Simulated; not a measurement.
# Charge state 0 of H_i (antibonding, by N) in Al3GaN4 (Pm)

Wanted: the geometry of H_i (antibonding, by N) at charge 0 in Al3GaN4 (Pm), and the states that it brings. We take a cell of 96 host atoms with 1 H put in.

Program: an electronic-structure code. Level of theory: plane-wave PAW DFT, PBEsol; relaxation and single points of a defect supercell. Results are calculated unless marked as measured.

### 1. The structure

The cell holds 97 atoms: 36 Al, 12 Ga, 48 N and 1 H. Its edges and angles: a = 10.087 Å, b = 9.390 Å, c = 10.836 Å, α = 90.0°, β = 90.0°, γ = 90.0°. It derives from Al3GaN4 (space group Pm). Nearest the centre at fractional (0.594, 0.500, 0.674): H97 at 0.00 Å, N78 at 1.03 Å, Al91 at 1.83 Å, Al75 at 1.83 Å, Al73 at 1.85 Å, N93 at 2.36 Å, N77 at 2.36 Å, N80 at 2.70 Å.

Known beforehand: the electronic dielectric constant, (4.99, 4.79, 4.80), and the static one, (9.98, 8.63, 8.67), from a response run on this crystal (DFPT, PBEsol) at that run's own cell.

The cell's shortest repeat is 9.4 Å.

The total moment is held at 1 μB.

### 2. Relaxation, PBEsol

Each atom starts 0.05 Å or so off its site in a random direction: a symmetric start keeps its symmetry, and would miss off-centre moves and Jahn–Teller distortions. Forces are taken at one point at (¼, ¼, ¼). The electron count is odd, so at least one spin is unpaired; this run locks the moment at 1 μB.

Input file q0_M1.relax/input.yaml:

```yaml
crystal:
  lattice:
    - [10.08692036, 0.0, 0.00025278]
    - [0.0, 9.39015678, 0.0]
    - [-0.00644816, 0.0, 10.83601904]
  atoms:
    - { symbol: Al, position: [0.25011429, 0.16666667, 0.08366547] }
    - { symbol: Al, position: [0.00045975, 0.16666667, 0.41740262] }
    - { symbol: Al, position: [0.00054363, 0.0, 0.16584607] }
    - { symbol: Ga, position: [0.24970976, 0.0, 0.33310101] }
    - { symbol: "N", position: [0.05558729, 0.0, 0.33316331] }
    - { symbol: "N", position: [0.06122767, 0.16666667, 0.08357752] }
    - { symbol: "N", position: [0.31256195, 0.16666667, 0.42009678] }
    - { symbol: "N", position: [0.31159516, 0.0, 0.16314772] }
    - { symbol: Al, position: [0.25011429, 0.16666667, 0.58366547] }
    - { symbol: Al, position: [0.00045975, 0.16666667, 0.91740262] }
    - { symbol: Al, position: [0.00054363, 0.0, 0.66584607] }
    - { symbol: Ga, position: [0.24970976, 0.0, 0.83310101] }
    - { symbol: "N", position: [0.05558729, 0.0, 0.83316331] }
    - { symbol: "N", position: [0.06122767, 0.16666667, 0.58357752] }
    - { symbol: "N", position: [0.31256195, 0.16666667, 0.92009678] }
    - { symbol: "N", position: [0.31159516, 0.0, 0.66314772] }
    - { symbol: Al, position: [0.25011429, 0.5, 0.08366547] }
    - { symbol: Al, position: [0.00045975, 0.5, 0.41740262] }
    - { symbol: Al, position: [0.00054363, 0.33333333, 0.16584607] }
    - { symbol: Ga, position: [0.24970976, 0.33333333, 0.33310101] }
    - { symbol: "N", position: [0.05558729, 0.33333333, 0.33316331] }
    - { symbol: "N", position: [0.06122767, 0.5, 0.08357752] }
    - { symbol: "N", position: [0.31256195, 0.5, 0.42009678] }
    - { symbol: "N", position: [0.31159516, 0.33333333, 0.16314772] }
    - { symbol: Al, position: [0.25011429, 0.5, 0.58366547] }
    - { symbol: Al, position: [0.00045975, 0.5, 0.91740262] }
    - { symbol: Al, position: [0.00054363, 0.33333333, 0.66584607] }
    - { symbol: Ga, position: [0.24970976, 0.33333333, 0.83310101] }
    - { symbol: "N", position: [0.05558729, 0.33333333, 0.83316331] }
    - { symbol: "N", position: [0.06122767, 0.5, 0.58357752] }
    - { symbol: "N", position: [0.31256195, 0.5, 0.92009678] }
    - { symbol: "N", position: [0.31159516, 0.33333333, 0.66314772] }
    - { symbol: Al, position: [0.25011429, 0.83333333, 0.08366547] }
    - { symbol: Al, position: [0.00045975, 0.83333333, 0.41740262] }
    - { symbol: Al, position: [0.00054363, 0.66666667, 0.16584607] }
    - { symbol: Ga, position: [0.24970976, 0.66666667, 0.33310101] }
    - { symbol: "N", position: [0.05558729, 0.66666667, 0.33316331] }
    - { symbol: "N", position: [0.06122767, 0.83333333, 0.08357752] }
    - { symbol: "N", position: [0.31256195, 0.83333333, 0.42009678] }
    - { symbol: "N", position: [0.31159516, 0.66666667, 0.16314772] }
    - { symbol: Al, position: [0.25011429, 0.83333333, 0.58366547] }
    - { symbol: Al, position: [0.00045975, 0.83333333, 0.91740262] }
    - { symbol: Al, position: [0.00054363, 0.66666667, 0.66584607] }
    - { symbol: Ga, position: [0.24970976, 0.66666667, 0.83310101] }
    - { symbol: "N", position: [0.05558729, 0.66666667, 0.83316331] }
    - { symbol: "N", position: [0.06122767, 0.83333333, 0.58357752] }
    - { symbol: "N", position: [0.31256195, 0.83333333, 0.92009678] }
    - { symbol: "N", position: [0.31159516, 0.66666667, 0.66314772] }
    - { symbol: Al, position: [0.75011429, 0.16666667, 0.08366547] }
    - { symbol: Al, position: [0.50045975, 0.16666667, 0.41740262] }
    - { symbol: Al, position: [0.50054363, 0.0, 0.16584607] }
    - { symbol: Ga, position: [0.74970976, 0.0, 0.33310101] }
    - { symbol: "N", position: [0.55558729, 0.0, 0.33316331] }
    - { symbol: "N", position: [0.56122767, 0.16666667, 0.08357752] }
    - { symbol: "N", position: [0.81256195, 0.16666667, 0.42009678] }
    - { symbol: "N", position: [0.81159516, 0.0, 0.16314772] }
    - { symbol: Al, position: [0.75011429, 0.16666667, 0.58366547] }
    - { symbol: Al, position: [0.50045975, 0.16666667, 0.91740262] }
    - { symbol: Al, position: [0.50054363, 0.0, 0.66584607] }
    - { symbol: Ga, position: [0.74970976, 0.0, 0.83310101] }
    - { symbol: "N", position: [0.55558729, 0.0, 0.83316331] }
    - { symbol: "N", position: [0.56122767, 0.16666667, 0.58357752] }
    - { symbol: "N", position: [0.81256195, 0.16666667, 0.92009678] }
    - { symbol: "N", position: [0.81159516, 0.0, 0.66314772] }
    - { symbol: Al, position: [0.75011429, 0.5, 0.08366547] }
    - { symbol: Al, position: [0.50045975, 0.5, 0.41740262] }
    - { symbol: Al, position: [0.50054363, 0.33333333, 0.16584607] }
    - { symbol: Ga, position: [0.74970976, 0.33333333, 0.33310101] }
    - { symbol: "N", position: [0.55558729, 0.33333333, 0.33316331] }
    - { symbol: "N", position: [0.56122767, 0.5, 0.08357752] }
    - { symbol: "N", position: [0.81256195, 0.5, 0.42009678] }
    - { symbol: "N", position: [0.81159516, 0.33333333, 0.16314772] }
    - { symbol: Al, position: [0.75011429, 0.5, 0.58366547] }
    - { symbol: Al, position: [0.50045975, 0.5, 0.91740262] }
    - { symbol: Al, position: [0.50054363, 0.33333333, 0.66584607] }
    - { symbol: Ga, position: [0.74970976, 0.33333333, 0.83310101] }
    - { symbol: "N", position: [0.55558729, 0.33333333, 0.83316331] }
    - { symbol: "N", position: [0.56122767, 0.5, 0.58357752] }
    - { symbol: "N", position: [0.81256195, 0.5, 0.92009678] }
    - { symbol: "N", position: [0.81159516, 0.33333333, 0.66314772] }
    - { symbol: Al, position: [0.75011429, 0.83333333, 0.08366547] }
    - { symbol: Al, position: [0.50045975, 0.83333333, 0.41740262] }
    - { symbol: Al, position: [0.50054363, 0.66666667, 0.16584607] }
    - { symbol: Ga, position: [0.74970976, 0.66666667, 0.33310101] }
    - { symbol: "N", position: [0.55558729, 0.66666667, 0.33316331] }
    - { symbol: "N", position: [0.56122767, 0.83333333, 0.08357752] }
    - { symbol: "N", position: [0.81256195, 0.83333333, 0.42009678] }
    - { symbol: "N", position: [0.81159516, 0.66666667, 0.16314772] }
    - { symbol: Al, position: [0.75011429, 0.83333333, 0.58366547] }
    - { symbol: Al, position: [0.50045975, 0.83333333, 0.91740262] }
    - { symbol: Al, position: [0.50054363, 0.66666667, 0.66584607] }
    - { symbol: Ga, position: [0.74970976, 0.66666667, 0.83310101] }
    - { symbol: "N", position: [0.55558729, 0.66666667, 0.83316331] }
    - { symbol: "N", position: [0.56122767, 0.83333333, 0.58357752] }
    - { symbol: "N", position: [0.81256195, 0.83333333, 0.92009678] }
    - { symbol: "N", position: [0.81159516, 0.66666667, 0.66314772] }
    - { symbol: H, position: [0.594328, 0.5, 0.673673] }
  host:
    repeats: [2, 3, 2]
    atoms:
      - { symbol: Al, position: [0.50022857, 0.5, 0.16733093] }
      - { symbol: Al, position: [0.00091951, 0.5, 0.83480524] }
      # ... 6 more atoms of the perfect host
basis:
  ecutwfc: 420
  xc_grid: 2
hamiltonian:
  xc: pbesol
kpoints:
  mp_grid: { grid: [1, 1, 1], shift: [0.25, 0.25, 0.25] }
magnetization:
  spin_polarized: true
  initial_magnetization: 1
  spin_locking: { lock_magnetization: hard }
scf:
  occupations: { method: fixed }
  max_iter: 60
output:
  forces: true
  charged_corrections:
    epsilon: [4.99, 4.79, 4.8]
    static_epsilon: [9.98, 8.63, 8.67]
    defect_position: [0.594328, 0.5, 0.673673]
relax:
  f_tol: 0.02
  max_steps: 80
  random_displacement: { amplitude: 0.05, seed: 6399 }
checkpoint:
  write: "../q0_M1.relax.run"
  compress: false
  write_wavefunctions: true
  write_every: 100000
```

On the command line:

```bash
$ dft run input.yaml --threads 4 --pin off --max-ram 7536MiB --backend cpu --events-out ev --progress --plain --runs-dir out
```

Numbers of over 12 decimals in the logs are rounded to 6 here.

Log:

```text
[... repeated set-up lines and file paths are left out, and long positions are rounded to six places ...]
Engine: dft, aarch64-unknown-linux-gnu
Pseudopotentials: kind: paw
Pseudopotential: Al, paw, valence charge 3, recommended cutoff 420 eV (normal), Al.paw
Pseudopotential: Ga, paw, valence charge 13, recommended cutoff 420 eV (normal), Ga.paw
Pseudopotential: N, paw, valence charge 5, recommended cutoff 420 eV (normal), N.paw
Pseudopotential: H, paw, valence charge 1, recommended cutoff 420 eV (normal), H.paw
Functional definition: PBEsol
  exchange = pbesol_x
  correlation = pbesol_c
Crystal: 97 atoms, lattice volume = 1026.364 Å³
Basis set: ecut = 420 eV, 20007 PW (Γ), exchange–correlation on 144×128×150 points (8 copies of the dense FFT grid, shifted against one another)
Bands: 350, of which v1, the nominal top of the filled ones, is band 253 counted from 1 (252 counted from 0)
Symmetry: 1 space group operations
k-points: 1
Non-local potential: Al, projectors of the file, l = 0: 2, l = 1: 2, l = 2: 1
Non-local potential: Ga, projectors of the file, l = 0: 2, l = 1: 2, l = 2: 3, l = 3: 1
Non-local potential: N, projectors of the file, l = 0: 2, l = 1: 2, l = 2: 1
Non-local potential: H, projectors of the file, l = 0: 2, l = 1: 1
PAW form: soft (Blöchl's): semilocal exchange-correlation on the pseudo side does not see the compensation charge
PAW frozen core: Al, regenerated for the run's functional, and the local potential with it (the file was generated under x = pbe(κ = 0.804, μ = 0.219515), c = pbe(β = 0.066725))
PAW frozen core: Ga, regenerated for the run's functional, and the local potential with it (the file was generated under x = pbe(κ = 0.804, μ = 0.219515), c = pbe(β = 0.066725))
PAW frozen core: N, regenerated for the run's functional, and the local potential with it (the file was generated under x = pbe(κ = 0.804, μ = 0.219515), c = pbe(β = 0.066725))
PAW one-centre angular grid: Al, 110 points (default); XC on 64 Gauss nodes
PAW one-centre angular grid: Ga, 590 points (default); XC on 64 Gauss nodes
PAW one-centre angular grid: N, 110 points (default); XC on 64 Gauss nodes
PAW one-centre angular grid: H, 110 points (default); XC on 64 Gauss nodes
Initial density: superposition of atomic densities (chi_scale 0.1, normalization cell, long waves kept (reshape's long-wave potential 0.15 eV rms))
Starting moments: Σ|m| = 1 μB on 97 of 97 sites
Initial wavefunctions: pseudopotential atomic-orbital guess
Functional: x = pbesol(κ = 0.804, μ = 0.123457), c = pbesol(β = 0.046)
SCF iter   1: F=—  HF=-82151.305515 eV  |F-HF|=—  |Δ(HF+E_count)|=         —  Δρ=6.20e-2 (↑6.15e-2 ↓6.20e-2)  dr2=1.76e2  dr2_m=8.22e-3  M=1.000 μB ∫|m|=1.019 μB  β_m=0.30  ethr=3.10e-3  ⟨swp⟩=5.0  Hψ=2110  notcnv=0  defer=190
preconditioner: auto → Resta (q_TF=auto, 2.424 Å⁻¹)  ε∞=3.7  [insulator: Δε(μ)=0.733 eV  Ē_g=15.844 eV  n_scr=252 (ndim 8)  ℏωp=26.0 eV  f_vac=0.000  ε∞_Penn≈3.7]
spin=Collinear: Resta preconditioning applied to the charge; magnetization (m = ρ↑ − ρ↓) channel mixes plain (no charge-response kernel on spin).
SCF iter   2: F=—  HF=-82111.336776 eV  |F-HF|=—  |Δ(HF+E_count)|=    4.00e1  Δρ=3.26e-2 (↑3.21e-2 ↓3.26e-2)  dr2=4.60e1  dr2_m=1.50e-2  M=1.000 μB ∫|m|=1.015 μB  β_m=0.44  ethr=3.10e-3  ⟨swp⟩=2.0  Hψ=1230  notcnv=0  defer=190
SCF iter   3: F=—  HF=-82097.847302 eV  |F-HF|=—  |Δ(HF+E_count)|=    1.35e1  Δρ=1.28e-2 (↑1.28e-2 ↓1.27e-2)  dr2=4.06e0  dr2_m=2.03e-2  M=1.000 μB ∫|m|=1.053 μB  β_m=0.69  ethr=3.10e-3  ⟨swp⟩=2.5  Hψ=1132  notcnv=0  defer=190
SCF iter   4: F=—  HF=-82096.868477 eV  |F-HF|=—  |Δ(HF+E_count)|=   9.79e-1  Δρ=2.07e-3 (↑2.07e-3 ↓1.43e-3)  dr2=1.80e-1  dr2_m=5.25e-3  M=1.000 μB ∫|m|=1.062 μB  β_m=0.70  ethr=8.03e-4  ⟨swp⟩=2.5  Hψ=1023  notcnv=0  defer=190
SCF iter   5: F=—  HF=-82096.863070 eV  |F-HF|=—  |Δ(HF+E_count)|=   5.41e-3  Δρ=9.93e-4 (↑9.93e-4 ↓8.56e-4)  dr2=2.84e-2  dr2_m=4.72e-4  M=1.000 μB ∫|m|=1.060 μB  β_m=0.75  ethr=3.57e-5  ⟨swp⟩=3.5  Hψ=1131  notcnv=0  defer=191
SCF iter   6: F=—  HF=-82096.866762 eV  |F-HF|=—  |Δ(HF+E_count)|=   3.69e-3  Δρ=3.59e-4 (↑3.59e-4 ↓3.46e-4)  dr2=4.33e-3  dr2_m=1.87e-5  M=1.000 μB ∫|m|=1.059 μB  β_m=0.73  ethr=5.63e-6  ⟨swp⟩=3.0  Hψ=1026  notcnv=0  defer=191
SCF iter   7: F=—  HF=-82096.866976 eV  |F-HF|=—  |Δ(HF+E_count)|=   2.14e-4  Δρ=1.43e-4 (↑1.43e-4 ↓9.64e-5)  dr2=8.52e-4  dr2_m=2.40e-5  M=1.000 μB ∫|m|=1.059 μB  β_m=0.75  ethr=8.58e-7  ⟨swp⟩=2.0  Hψ=1208  notcnv=0  defer=191
SCF iter   8: F=—  HF=-82096.866978 eV  |F-HF|=—  |Δ(HF+E_count)|=   2.01e-6  Δρ=5.22e-5 (↑5.22e-5 ↓4.80e-5)  dr2=1.08e-4  dr2_m=8.92e-7  M=1.000 μB ∫|m|=1.059 μB  β_m=0.73  ethr=1.69e-7  ⟨swp⟩=2.0  Hψ=911  notcnv=0  defer=191
SCF iter   9: F=—  HF=-82096.866971 eV  |F-HF|=—  |Δ(HF+E_count)|=   7.42e-6  Δρ=1.70e-5 (↑1.70e-5 ↓1.65e-5)  dr2=1.16e-5  dr2_m=5.50e-8  M=1.000 μB ∫|m|=1.059 μB  β_m=0.76  ethr=2.14e-8  ⟨swp⟩=2.0  Hψ=1019  notcnv=0  defer=191
SCF iter  10: F=-82096.866972 eV  HF=-82096.866972 eV  |F-HF|=3.84e-7  |Δ(HF+E_count)|=   1.56e-6  Δρ=4.22e-6 (↑4.22e-6 ↓3.91e-6)  dr2=6.92e-7  dr2_m=8.09e-9  M=1.000 μB ∫|m|=1.059 μB  ethr=1.98e-9  ⟨swp⟩=3.0  Hψ=1710  notcnv=0
SCF 1 converged in 10 iterations: F = -82096.866972 eV  dr2 = 6.92e-7
  greatest PAW one-centre occupation: 0.996 electrons in one spin orbital (limit 2), on the Ga atom at site 43 (counted from 0), in its partial waves of l = 2
relax step   1: F+E_penalty+E_count = -82096.86697175 eV  Δ(F+E_penalty+E_count) = +0.000e0 eV  max|allowed force component| = 2.915e0 eV/Å  Δτ_max = 0.0000 Å  (10 SCF iters, dr2 threshold 1.00e-5 eV, accepted)
[... the SCF cycles and remarks between the steps are left out from here to the last step ...]
relax step   2: F+E_penalty+E_count = -82099.22515685 eV  Δ(F+E_penalty+E_count) = -2.358e0 eV  max|allowed force component| = 1.506e0 eV/Å  Δτ_max = 0.1185 Å  (6 SCF iters, dr2 threshold 1.00e-4 eV, accepted)
relax step   3: F+E_penalty+E_count = -82100.31618599 eV  Δ(F+E_penalty+E_count) = -1.091e0 eV  max|allowed force component| = 9.020e-1 eV/Å  Δτ_max = 0.1920 Å  (6 SCF iters, dr2 threshold 1.00e-4 eV, accepted)
relax step   4: F+E_penalty+E_count = -82100.48807275 eV  Δ(F+E_penalty+E_count) = -1.719e-1 eV  max|allowed force component| = 1.002e0 eV/Å  Δτ_max = 0.1325 Å  (5 SCF iters, dr2 threshold 1.00e-4 eV, accepted)
relax step   5: F+E_penalty+E_count = -82100.83297908 eV  Δ(F+E_penalty+E_count) = -3.449e-1 eV  max|allowed force component| = 9.740e-1 eV/Å  Δτ_max = 0.1885 Å  (5 SCF iters, dr2 threshold 1.00e-4 eV, accepted)
relax step   6: F+E_penalty+E_count = -82101.07276364 eV  Δ(F+E_penalty+E_count) = -2.398e-1 eV  max|allowed force component| = 4.266e-1 eV/Å  Δτ_max = 0.1909 Å  (5 SCF iters, dr2 threshold 1.00e-4 eV, accepted)
relax step   7: F+E_penalty+E_count = -82101.13553606 eV  Δ(F+E_penalty+E_count) = -6.277e-2 eV  max|allowed force component| = 2.246e-1 eV/Å  Δτ_max = 0.1942 Å  (6 SCF iters, dr2 threshold 3.49e-5 eV, accepted)
relax step   8: F+E_penalty+E_count = -82101.15425597 eV  Δ(F+E_penalty+E_count) = -1.872e-2 eV  max|allowed force component| = 6.130e-2 eV/Å  Δτ_max = 0.0623 Å  (5 SCF iters, dr2 threshold 9.68e-6 eV, accepted)
relax step   9: F+E_penalty+E_count = -82101.15530889 eV  Δ(F+E_penalty+E_count) = -1.053e-3 eV  max|allowed force component| = 8.363e-2 eV/Å  Δτ_max = 0.0467 Å  (7 SCF iters, accepted)
relax step  10: F+E_penalty+E_count = -82101.15650368 eV  Δ(F+E_penalty+E_count) = -1.195e-3 eV  max|allowed force component| = 1.104e-2 eV/Å  Δτ_max = 0.0203 Å  (6 SCF iters, dr2 threshold 5.21e-7 eV, accepted)
iter 1 solved again at ethr=3.86e-12 eV; its pass at ethr=3.10e-3 eV (dr2=1.95e-8 eV) is discarded
SCF iter   1: F=—  HF=-82101.156504 eV  |F-HF|=—  |Δ(HF+E_count)|=         —  Δρ=8.01e-7 (↑7.83e-7 ↓8.01e-7)  dr2=1.95e-8  dr2_m=1.29e-9  M=1.000 μB ∫|m|=1.064 μB  β_m=0.30  ethr=3.86e-12  ⟨swp⟩=1.0  Hψ=1572  notcnv=0  defer=187
SCF iter   2: F=-82101.156504 eV  HF=-82101.156504 eV  |F-HF|=4.37e-11  |Δ(HF+E_count)|=   2.37e-9  Δρ=4.95e-7 (↑4.75e-7 ↓4.95e-7)  dr2=6.86e-9  dr2_m=7.36e-10  M=1.000 μB ∫|m|=1.064 μB  ethr=3.86e-12  ⟨swp⟩=2.5  Hψ=1214  notcnv=0
SCF 11 converged in 2 iterations: F = -82101.156504 eV  dr2 = 6.86e-9
relax step  11: F+E_penalty+E_count = -82101.15650369 eV  Δ(F+E_penalty+E_count) = -8.979e-9 eV  max|allowed force component| = 1.104e-2 eV/Å  Δτ_max = 0.0000 Å  (2 SCF iters, accepted)
NSCF: frozen V_eff on 1 k-points
the band table was solved once a step of the walk had ended and its energy, with any forces and stress, was formed, with the checks that follow a solve (3275 applications of the Hamiltonian). They found nothing against the state; [...]
SCF converged after 2 iterations
Magnetization: 1.0000 μB (253.0000 up, 252.0000 down)
Absolute magnetization: 1.0675 μB (∫|ρ↑−ρ↓|, with the PAW one-centre terms)
Spin contamination: 0.0020 ħ² per cell (⟨S²⟩ above its minimum at these occupations)
Per-site moments (μB) at R_I (Å): [(8.952419980545792e-5, 0.775549), (-5.0149099945260325e-6, 0.781635), (4.069993664216432e-6, 0.781912), [... 94 left out ...]
Free energy (F): -82101.156504 eV
Harris-Foulkes:  -82101.156504 eV  (|F-HF|=4.37e-11)
Internal energy: -82101.156504 eV  (E = F + TS)
E sigma→0 (E₀):  -82101.156504 eV
Fermi energy:    8.544600 (↑ 8.544600, ↓ 7.551614) eV
--- Per-component energies (eV) ---
  E_band       = 281.247465
  E_kinetic    = 8691.061528
  E_local      = -37983.638950  (includes V_loc(G=0)·N_el)
  E_nonlocal   = 7713.269304
  E_hartree    = 16718.194736
  E_xc         = -5166.651580
  E_vxc        = -5487.723047  (∫ρ·V_xc dr)
  E_paw        = -45712.854881  (= ΣΔE_a)
  E_vpaw       = -6088.112584  (= ΣTr[D̂ρ^β])
  E_aug_tail   = 0.002542  (compensation charges beyond the density's cutoff)
  E_ewald      = -26372.932685
  E_core_change = 12.393482  (= ΣΔE_core)
  E_smearing   = -0.000000  (= −TS)
  E_closure    = -0.000000  (closes the sum)
  Σ components = -82101.156504   (vs F -82101.156504, Δ=0.00e0)
--- Forces (eV/Å), atoms counted from 1 ---
  atom   1  Al     0.00051391    -0.00047222     0.00266337
  atom   2  Al     0.00136224     0.00015276    -0.00053302
  [... 70 atoms left out ...]
  atom  73  Al     0.00150174    -0.00383696    -0.01104076
  atom  74  Al    -0.00222714    -0.00067401     0.00336507
  atom  75  Al     0.00227608    -0.00187764    -0.00139178
  [... 1 atom left out ...]
  atom  77  N      0.00108272     0.00177705     0.00054744
  atom  78  N      0.00011318     0.00265401    -0.00170489
  [... 1 atom left out ...]
  atom  80  N     -0.00109982    -0.00039064     0.00461777
  [... 10 atoms left out ...]
  atom  91  Al    -0.00120561     0.00606300    -0.00404081
  [... 1 atom left out ...]
  atom  93  N      0.00203465    -0.00189378    -0.00037211
  [... 2 atoms left out ...]
  atom  96  N     -0.00498763    -0.00103067     0.00722434
  atom  97  H     -0.00042304     0.00345122     0.00019903
  max |Σ_I F_I| component: 2.35e-5 eV/Å
--- Band table (eV) ---
  k-point 0 ↑: bands = ["-7.5005", "-7.1680", "-7.1136", "-7.0585", [... 342 left out ...] "17.4689", "17.4943", "17.5500", "17.5959"]
  k-point 0 ↓: bands = ["-7.4855", "-7.1542", "-7.1006", "-7.0472", [... 342 left out ...] "17.4799", "17.5032", "17.5622", "17.6092"]
--- Relaxed structure (11 steps of the walk, 11 accepted, 0 SCFs on fresh bases) ---
  F+E_penalty+E_count = -82101.15650369 eV   max|allowed force component| = 1.104e-2 eV/Å
  atoms:
    - { symbol: Al, position: [0.249131, 0.166839, 0.083215] }
    - { symbol: Al, position: [-0.000218, 0.166814, 0.416737] }
    [... 70 atoms left out ...]
    - { symbol: Al, position: [0.749807, 0.500267, 0.585220] }
    - { symbol: Al, position: [0.499052, 0.500316, 0.917269] }
    - { symbol: Al, position: [0.498911, 0.332889, 0.664953] }
    [... 1 atom left out ...]
    - { symbol: N, position: [0.552862, 0.332039, 0.833303] }
    - { symbol: N, position: [0.558230, 0.500240, 0.581127] }
    [... 1 atom left out ...]
    - { symbol: N, position: [0.813722, 0.330975, 0.661126] }
    [... 10 atoms left out ...]
    - { symbol: Al, position: [0.498944, 0.667601, 0.664982] }
    [... 1 atom left out ...]
    - { symbol: N, position: [0.552915, 0.668555, 0.833298] }
    [... 2 atoms left out ...]
    - { symbol: N, position: [0.813756, 0.669547, 0.661099] }
    - { symbol: H, position: [0.666112, 0.500148, 0.746742] }
```

Run time: 6.2 min. Hardware: 4 threads of Arm Neoverse V1, shared host; peak memory 3.8 GiB.

[end of part 1 of 2]

[Logs are printed without paths, hosts, clocks, repeated set-up lines and the standing remarks that a program may print on its own settings, such as how far it seeks lower states.]

[Hosts, paths, dates, database ids (printed as entryN), source tags and the programs' standing remarks are cut or masked in the printed files.]

[A defect's name tells the site on which it was built; relaxed atoms can leave that site.]

[For some hosts the program warned that the k-mesh of the response run may be too coarse for force constants and the static dielectric constant; such warnings are not shown here.]
